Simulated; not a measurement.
# AlCo (Pm-3m): free strain along [100] against strain, fitted and tested on a withheld row

System: AlCo (Pm-3m), 1 Al and 1 Co in the cell. From the study “AlCo (Pm-3m): modes against uniaxial strain along [001]”.

Method: DFT PBEsol, scalar-relativistic, plane waves, PAW; PAW set soft_1. Settings shared by all rows: cutoff 420 eV. The runs are without spin polarisation, although Co often carries a moment. The PAW files were made for PBE; the program adapts parts of them to the functional of the run, but their partial waves stay those of PBE, an approximation that was not tested in this session. Only the zone centre was solved, so an instability at another wavevector cannot show here.

Stress is positive in compression; energies are extrapolated to zero smearing, and E0 is that at rest; the edges not held and the atoms are relaxed in each cell; all runs use 16×16×16 k points and Methfessel-Paxton smearing of 0.2 eV.

The table, with one value held back:

```csv
strain (%),free strain along [100] (%)
-4,1.171
-3,0.877
-2,0.587
-1,?
0,0.000
1,-0.321
2,-0.645
3,-0.963
4,-1.276
```

Fit the rows given and predict the free strain along [100] at strain = -1 %.

**Law.** A free edge answers a strain in proportion at first, so a cubic holds the ratio and its change. In symbols, y = c0 + c1 x + c2 x² + c3 x³, both in %, with free strain along [100] in %.

**Fit.** Least squares on 8 rows gives c0 = -0.011969, c1 = -0.30808, c2 = -0.0028188 and c3 = 1.3919e-4.

```csv
strain (%),computed,fit,computed − fit
-4,1.171,1.1663,0.0047
-3,0.877,0.8831,-0.0061
-2,0.587,0.5918,-0.0048
0,0.000,-0.0120,0.0120
1,-0.321,-0.3227,0.0017
2,-0.645,-0.6383,-0.0067
3,-0.963,-0.9578,-0.0052
4,-1.276,-1.2805,0.0045
```

At zero strain the ratio is −c1 = 0.308, the Poisson ratio for this pair of directions.

**Prediction.** At strain = -1 % the law predicts 0.2932 %. The computed value is 0.299 %, 0.0058 above the prediction (2.0 % of it). The row lies between fitted rows, so this is an interpolation. The miss is about equal to the rms residual of the fit, 0.0063.

Measured cost of this study's runs, whether or not they are used above (PBEsol, AlCo, 2 atoms, cutoff 420 eV), all on 4 threads of Arm Neoverse V1, shared host:

| run | k-mesh | runs | wall time |
| --- | --- | --- | --- |
| cell relaxation | 14×14×14 | 1 | 3 s |
| cell relaxation | 16×16×16 | 9 | 3.5 to 8.7 s each |
| DFPT phonons | 16×16×16 | 9 | 8.8 to 25 s each |

[Logs are printed without paths, hosts, clocks, repeated set-up lines and the standing remarks that a program may print on its own settings, such as how far it seeks lower states.]

[Hosts, paths, dates, database ids (printed as entryN), source tags and the programs' standing remarks are cut or masked in the printed files.]
